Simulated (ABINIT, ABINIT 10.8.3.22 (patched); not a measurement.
# LiF (Griceite): changed settings of a GW run in ABINIT

Aim: change inputs of a GW run on LiF (Griceite) and see what moves.

Method: PBE and many-body steps on it, plane waves, in ABINIT 10.8.3.22 (patched build).

## (1) Set-up

It takes space group Fm-3m (No. 225, cubic). Conventional cell: a = 4.028 Å, b = 4.028 Å, c = 4.028 Å, α = 90.00°, β = 90.00°, γ = 90.00°. Nearest to Li lie 6 F at 2.01 Å. Nearest to F lie 6 Li at 2.01 Å. Farther neighbours and most contacts between anions are not listed.

The cell and positions come from the Crystallography Open Database and are kept as given unless a step says otherwise.

## (2) Screening, 6×6×6 mesh, 27 bands, screening to 152.4 eV

This step: ABINIT 10.8.3.22 (patched build); RPA screening on PBE, plane waves, norm-conserving pseudopotentials.

The RPA dielectric matrix is built and inverted for each q.

run.abi

```
acell 3*1.0 Angstrom
rprim 
  0.000000000000 2.014000000000 2.014000000000
  2.014000000000 0.000000000000 2.014000000000
  2.014000000000 2.014000000000 -0.000000000000
ntypat 2
znucl 3 9
natom 2
typat 1 2
xred 
  0.000000000000 0.000000000000 0.000000000000
  0.500000000000 0.500000000000 0.500000000000
pp_dirpath "pseudos"
pseudos "Li.upf, F.upf"
ecut 36
ngkpt 6 6 6
nshiftk 1
shiftk 0 0 0
kptopt 1
chksymbreak 0
istwfk *1
occopt 1
irdwfk 1
optdriver 3
nband 27
ecuteps 5.6
inclvkb 2
awtr 1
symchi 1
indata_prefix "in"
outdata_prefix "out"
tmpdata_prefix "tmp"
```

Command:

```
$ abinit run.abi > log
```

Output:

```text
.Version 10.8.3.22 of ABINIT. v10.8.2 released Aug 2026.

 Symmetries : space group Fm -3 m (#225); Bravais cF (face-center cubic)
[... echo of the input left out ...]
== DATASET  1 ==================================================================
-   mpi_nproc: 1, omp_nthreads: -1 (-1 if OMP is not activated)

--- !DatasetInfo
iteration_state: {dtset: 1, }
dimensions: {natom: 2, nkpt: 16, mband: 27, nsppol: 1, nspinor: 1, nspden: 1, mpw: 1158, }
cutoff_energies: {ecut:  36.0, pawecutdg:  -1.0, }
electrons: {nelect:   1.00000000E+01, charge:   0.00000000E+00, occopt:   1.00000000E+00, tsmear:   1.00000000E-02, }

 SCREENING: Calculation of the susceptibility and dielectric matrices

 Based on a program developped by R.W. Godby, V. Olevano, G. Onida, and L. Reining.
 Incorporated in ABINIT by V. Olevano, G.-M. Rignanese, and M. Torrent.
.Using double precision arithmetic ; gwpc =  8

[... cell and pseudopotentials left out ...]
--------------------------------------------------------------------------------

 ==== K-mesh for the wavefunctions ====
 Number of points in the irreducible wedge :    16
[... list of points left out ...]
 Together with 48 symmetry operations and time-reversal symmetry
 yields   216 points in the full Brillouin Zone.

 ==== Q-mesh for the screening function ====
 Number of points in the irreducible wedge :    16
[... list of points left out ...]
 Together with 48 symmetry operations and time-reversal symmetry
 yields   216 points in the full Brillouin Zone.

 setmesh: FFT mesh size selected  =    24x   24x   24
          total number of points  =        13824

 vcoul_init : cutoff-mode = AUXILIARY_FUNCTION
 q-points for optical limit:   1
     1)      0.000010    0.000020    0.000030

- screening: taking advantage of time-reversal symmetry
- Maximum band index for partially occupied states nbvw = 5
- Remaining bands to be divided among processors   nbcw = 22
- Number of bands treated by each node ~22

 Number of electrons calculated from density =   10.0000; Expected =   10.0000
 average of density, n =  0.090697
 r_s =    1.3807
 omega_plasma =   29.0505 [eV]

 calculating chi0 at frequencies [eV] :
  1    0.000000E+00    0.000000E+00
  2    0.000000E+00    2.905047E+01

--------------------------------------------------------------------------------
  q-point number  1        q = ( 0.000000, 0.000000, 0.000000) [r.l.u.]
--------------------------------------------------------------------------------
[... chi0 elements left out ...]
 For q-point:  0.000010 0.000020 0.000030
  dielectric constant =   1.9670
  dielectric constant without local fields =   2.0604

  Average fulfillment of the sum rule on Im[epsilon] for q-point    1 :     40.47  [%]
[... wings left out ...]
  q-point number  2        q = ( 0.166667, 0.000000, 0.000000) [r.l.u.]
--------------------------------------------------------------------------------
[... chi0 elements left out ...]
  Average fulfillment of the sum rule on Im[epsilon] for q-point    2 :     67.03  [%]

 [... 14 further q-points ...]
```

Run time: 26 s. Hardware: 1 MPI rank of Arm Neoverse V1, shared host; peak memory 0.17 GiB.

Numbers from this step:

```yaml
eps_infinity_with_local_fields_on_this_mesh_along_the_program_s_q_direction: 1.967
the_same_without_local_fields: 2.060
plasma_frequency: 29.05 eV
plane_waves_in_the_screening_matrix: 65
```

Local fields lower ε∞ by 5 %.

## (3) Base

The self-energy is evaluated for the states that the input lists, and the levels follow from it, in one-shot runs by the linearised quasiparticle equation.

This step: G0W0 on PBE, plane waves, norm-conserving pseudopotentials.

run.abi, as its differences from that of step 2:

```diff
@@ -23,8 +23,15 @@
 irdwfk 1
-optdriver 3
+optdriver 4
 nband 27
+gwcalctyp 0
+ecutsigx 36
+symsigma 1
+nkptgw 1
+kptgw 
+  0.0000000000 0.0000000000 0.0000000000
+bdgw 
+  3 9
 ecuteps 5.6
-inclvkb 2
-awtr 1
-symchi 1
+irdscr 1
+ppmodel 1
 indata_prefix "in"
```

Command:

```
$ abinit run.abi > log
```

Output:

```text
.Version 10.8.3.22 of ABINIT. v10.8.2 released Aug 2026.

 Symmetries : space group Fm -3 m (#225); Bravais cF (face-center cubic)
[... echo of the input left out ...]
== DATASET  1 ==================================================================
-   mpi_nproc: 1, omp_nthreads: -1 (-1 if OMP is not activated)

--- !DatasetInfo
iteration_state: {dtset: 1, }
dimensions: {natom: 2, nkpt: 16, mband: 27, nsppol: 1, nspinor: 1, nspden: 1, mpw: 1158, }
cutoff_energies: {ecut:  36.0, pawecutdg:  -1.0, }
electrons: {nelect:   1.00000000E+01, charge:   0.00000000E+00, occopt:   1.00000000E+00, tsmear:   1.00000000E-02, }

 SIGMA: Calculation of the GW corrections

 Based on a program developped by R.W. Godby, V. Olevano, G. Onida, and L. Reining.
 Incorporated in ABINIT by V. Olevano, G.-M. Rignanese, and M. Torrent.
.Using double precision arithmetic ; gwpc =  8

[... cell and pseudopotentials left out ...]
--------------------------------------------------------------------------------

 ==== K-mesh for the wavefunctions ====
 Number of points in the irreducible wedge :    16
[... list of points left out ...]
 Together with 48 symmetry operations and time-reversal symmetry
 yields   216 points in the full Brillouin Zone.

 ==== Q-mesh for screening function ====
 Number of points in the irreducible wedge :    16
[... list of points left out ...]
 Together with 48 symmetry operations and time-reversal symmetry
 yields   216 points in the full Brillouin Zone.

 vcoul_init : cutoff-mode = AUXILIARY_FUNCTION
 q-points for optical limit:   1
     1)      0.000010    0.000020    0.000030
 setmesh: FFT mesh size selected  =    30x   30x   30
          total number of points  =        27000

 Number of electrons calculated from density =   10.0000; Expected =   10.0000
 average of density, n =  0.090697
 r_s =    1.3807
 omega_plasma =   29.0505 [eV]

 === KS Band Gaps ===
  >>>> For spin  1
   Minimum direct gap =   9.1146 [eV], located at k-point      :   0.0000  0.0000  0.0000
   Fundamental gap    =   9.1146 [eV], Top of valence bands at :   0.0000  0.0000  0.0000
                                       Bottom of conduction at :   0.0000  0.0000  0.0000
 SIGMA fundamental parameters:
 PLASMON POLE MODEL  1
 number of plane-waves for SigmaX                 1139
 number of plane-waves for SigmaC and W             65
 number of plane-waves for wavefunctions          1139
 number of bands                                    27
 number of independent spin polarizations            1
 number of spinorial components                      1
 number of k-points in IBZ                          16
 number of q-points in IBZ                          16
 number of symmetry operations                      48
 number of k-points in BZ                          216
 number of q-points in BZ                          216
 number of frequencies for dSigma/dE                 9
 frequency step for dSigma/dE [eV]                0.25
 number of omega for Sigma on real axis              0
 max omega for Sigma on real axis  [eV]           0.00
 zcut for avoiding poles [eV]                     0.10

 EPSILON^-1 parameters (SCR file):
 dimension of the eps^-1 matrix on file             65
 dimension of the eps^-1 matrix used                65
 number of plane-waves for wavefunctions          1139
 number of bands                                    27
 number of q-points in IBZ                          16
 number of frequencies                               2
 number of real frequencies                          1
 number of imag frequencies                          1

 matrix elements of self-energy operator (all in [eV])

 Perturbative Calculation

--- !SelfEnergy_ee
iteration_state: {dtset: 1, }
kpoint     : [   0.000,    0.000,    0.000, ]
spin       : 1
KS_gap     :    9.115
QP_gap     :   13.193
Delta_QP_KS:    4.078
data: !SigmaeeData |
     Band     E0 <VxcDFT>   SigX SigC(E0)      Z dSigC/dE  Sig(E)    E-E0       E
        3  -0.974 -23.053 -30.724   4.847   0.831  -0.203 -25.400  -2.346  -3.320
        4  -0.974 -23.053 -30.724   4.847   0.831  -0.203 -25.400  -2.346  -3.320
        5  -0.974 -23.053 -30.724   4.847   0.831  -0.203 -25.400  -2.347  -3.320
        6   8.141 -11.451  -6.592  -2.921   0.894  -0.119  -9.719   1.731   9.872
        7  23.017 -10.011  -3.078  -3.747   0.885  -0.130  -7.193   2.818  25.835
        8  23.017 -10.011  -3.078  -3.747   0.885  -0.130  -7.193   2.818  25.835
        9  23.017 -10.011  -3.078  -3.747   0.885  -0.130  -7.193   2.818  25.835

== END DATASET(S) ==============================================================
================================================================================

 -outvars: echo values of variables after computation  --------
           etotal      0.0000000000E+00
            nband          27
             nkpt          16
          spgroup         225
 [... the other variables as echoed above ...]

 Calculation completed.
```

The job ended after 2.8 s (1 MPI rank; peak memory 0.17 GiB).

Numbers from this step:

```yaml
g0w0_gap_on_the_points_computed: 13.19 eV
starting_gap_on_the_mesh: 9.114 eV
k_of_the_valence_top: 0, 0, 0
k_of_the_conduction_bottom: 0, 0, 0
z_at_the_valence_top: 0.831
z_at_the_conduction_bottom: 0.894
least_direct_g0w0_gap_on_the_computed_points: 13.19 eV
```

The gap on the mesh goes from 9.11 eV to 13.19 eV, a correction of +4.08 eV.

## (4) Coulomb singularity

run.abi, as its differences from that of step 3:

```diff
@@ -36,2 +36,3 @@
 ppmodel 1
+gw_icutcoul 7
 indata_prefix "in"
```

Command:

```
$ abinit run.abi > log
```

Output:

```text
.Version 10.8.3.22 of ABINIT. v10.8.2 released Aug 2026.

 Symmetries : space group Fm -3 m (#225); Bravais cF (face-center cubic)
[... echo of the input left out ...]
== DATASET  1 ==================================================================
-   mpi_nproc: 1, omp_nthreads: -1 (-1 if OMP is not activated)

--- !DatasetInfo
iteration_state: {dtset: 1, }
dimensions: {natom: 2, nkpt: 16, mband: 27, nsppol: 1, nspinor: 1, nspden: 1, mpw: 1158, }
cutoff_energies: {ecut:  36.0, pawecutdg:  -1.0, }
electrons: {nelect:   1.00000000E+01, charge:   0.00000000E+00, occopt:   1.00000000E+00, tsmear:   1.00000000E-02, }

 SIGMA: Calculation of the GW corrections

 Based on a program developped by R.W. Godby, V. Olevano, G. Onida, and L. Reining.
 Incorporated in ABINIT by V. Olevano, G.-M. Rignanese, and M. Torrent.
.Using double precision arithmetic ; gwpc =  8

[... cell and pseudopotentials left out ...]
--------------------------------------------------------------------------------

 ==== K-mesh for the wavefunctions ====
 Number of points in the irreducible wedge :    16
[... list of points left out ...]
 Together with 48 symmetry operations and time-reversal symmetry
 yields   216 points in the full Brillouin Zone.

 ==== Q-mesh for screening function ====
 Number of points in the irreducible wedge :    16
[... list of points left out ...]
 Together with 48 symmetry operations and time-reversal symmetry
 yields   216 points in the full Brillouin Zone.

 vcoul_init : cutoff-mode = AUX_GB
 q-points for optical limit:   1
     1)      0.000010    0.000020    0.000030
 setmesh: FFT mesh size selected  =    30x   30x   30
          total number of points  =        27000

 Number of electrons calculated from density =   10.0000; Expected =   10.0000
[...]
number of q-points in BZ                          216
 number of frequencies for dSigma/dE                 9
 frequency step for dSigma/dE [eV]                0.25
 number of omega for Sigma on real axis              0
 max omega for Sigma on real axis  [eV]           0.00
 zcut for avoiding poles [eV]                     0.10

 EPSILON^-1 parameters (SCR file):
 dimension of the eps^-1 matrix on file             65
 dimension of the eps^-1 matrix used                65
 number of plane-waves for wavefunctions          1139
 number of bands                                    27
 number of q-points in IBZ                          16
 number of frequencies                               2
 number of real frequencies                          1
 number of imag frequencies                          1

 matrix elements of self-energy operator (all in [eV])

 Perturbative Calculation

--- !SelfEnergy_ee
iteration_state: {dtset: 1, }
kpoint     : [   0.000,    0.000,    0.000, ]
spin       : 1
KS_gap     :    9.115
QP_gap     :   13.185
Delta_QP_KS:    4.070
data: !SigmaeeData |
     Band     E0 <VxcDFT>   SigX SigC(E0)      Z dSigC/dE  Sig(E)    E-E0       E
        3  -0.974 -23.053 -30.703   4.842   0.831  -0.203 -25.387  -2.334  -3.308
        4  -0.974 -23.053 -30.703   4.842   0.831  -0.203 -25.387  -2.334  -3.308
        5  -0.974 -23.053 -30.703   4.842   0.831  -0.203 -25.387  -2.334  -3.308
        6   8.141 -11.451  -6.592  -2.916   0.894  -0.119  -9.714   1.736   9.877
        7  23.017 -10.011  -3.078  -3.742   0.885  -0.130  -7.188   2.823  25.840
        8  23.017 -10.011  -3.078  -3.742   0.885  -0.130  -7.188   2.823  25.840
        9  23.017 -10.011  -3.078  -3.742   0.885  -0.130  -7.188   2.823  25.840

== END DATASET(S) ==============================================================
================================================================================

 -outvars: echo values of variables after computation  --------
           etotal      0.0000000000E+00
            nband          27
             nkpt          16
          spgroup         225
 [... the other variables as echoed above ...]

 Calculation completed.
```

It took 2.6 s on 1 MPI rank; peak memory 0.17 GiB.

This step gave:

| Item | Value |
| --- | --- |
| G0W0 gap on the points computed | 13.19 eV |
| starting gap on the mesh | 9.114 eV |
| k of the valence top | 0, 0, 0 |
| k of the conduction bottom | 0, 0, 0 |
| Z at the valence top | 0.831 |
| Z at the conduction bottom | 0.894 |
| least direct G0W0 gap on the computed points | 13.19 eV |

Against G0W0 in ABINIT (6×6×6 mesh, 27 bands, screening to 152.4 eV, Godby-Needs plasmon pole), the gap moves by −0.007 eV.

## (5) The runs together

Times are wall times on 1 MPI rank of Arm Neoverse V1, shared host, good to a factor of about two. A run's time includes the screening step that it read.

```csv
run,mesh,bands,screening cutoff (eV),DFT gap (eV),gap on the mesh (eV),direct (eV),ε∞ used,time
base,6×6×6,27,152.4,9.114,13.192,13.192,1.97,29 s
Coulomb singularity,6×6×6,27,152.4,9.114,13.185,13.185,1.97,28 s
```

## (6) What came out

| Quantity | Value |
| --- | --- |
| base | 13.192 eV |
| Coulomb singularity | 13.185 eV |
| known limits | not at the basis limit |

**Reading.** Coulomb singularity: −0.007 eV against base (keys changed: gw_icutcoul). Bands and cutoff are finite, so the gap is not at the basis limit. The miss can reach some tenths of an eV and take either sign; the mesh is an error of its own. In the G0W0 runs levels were corrected at 1 k point alone, so a gap called «on the mesh» is the least over those, and an edge elsewhere would be missed.

[Paths, hosts, dates, memory and timing lines, banners, echoed tables and standing remarks are left out of the program output.]

[Logs are printed without paths, hosts, clocks, repeated set-up lines and the standing remarks that a program may print on its own settings, such as how far it seeks lower states.]

[Runs of the session that timed out or met a known fault of the program may be left out.]

[Hosts, paths, dates, database ids (printed as entryN), source tags and the programs' standing remarks are cut or masked in the printed files.]

[G0W0 gaps are taken among the corrected bands and points alone; a level outside them can change the order at an edge.]

[Where the unnamed code stands beside ABINIT at settings called matched, ABINIT's density can come from a denser mesh and the files from another edition; pairs whose starting gaps differed by over 0.03 eV were left out, so agreement reads better than it is.]
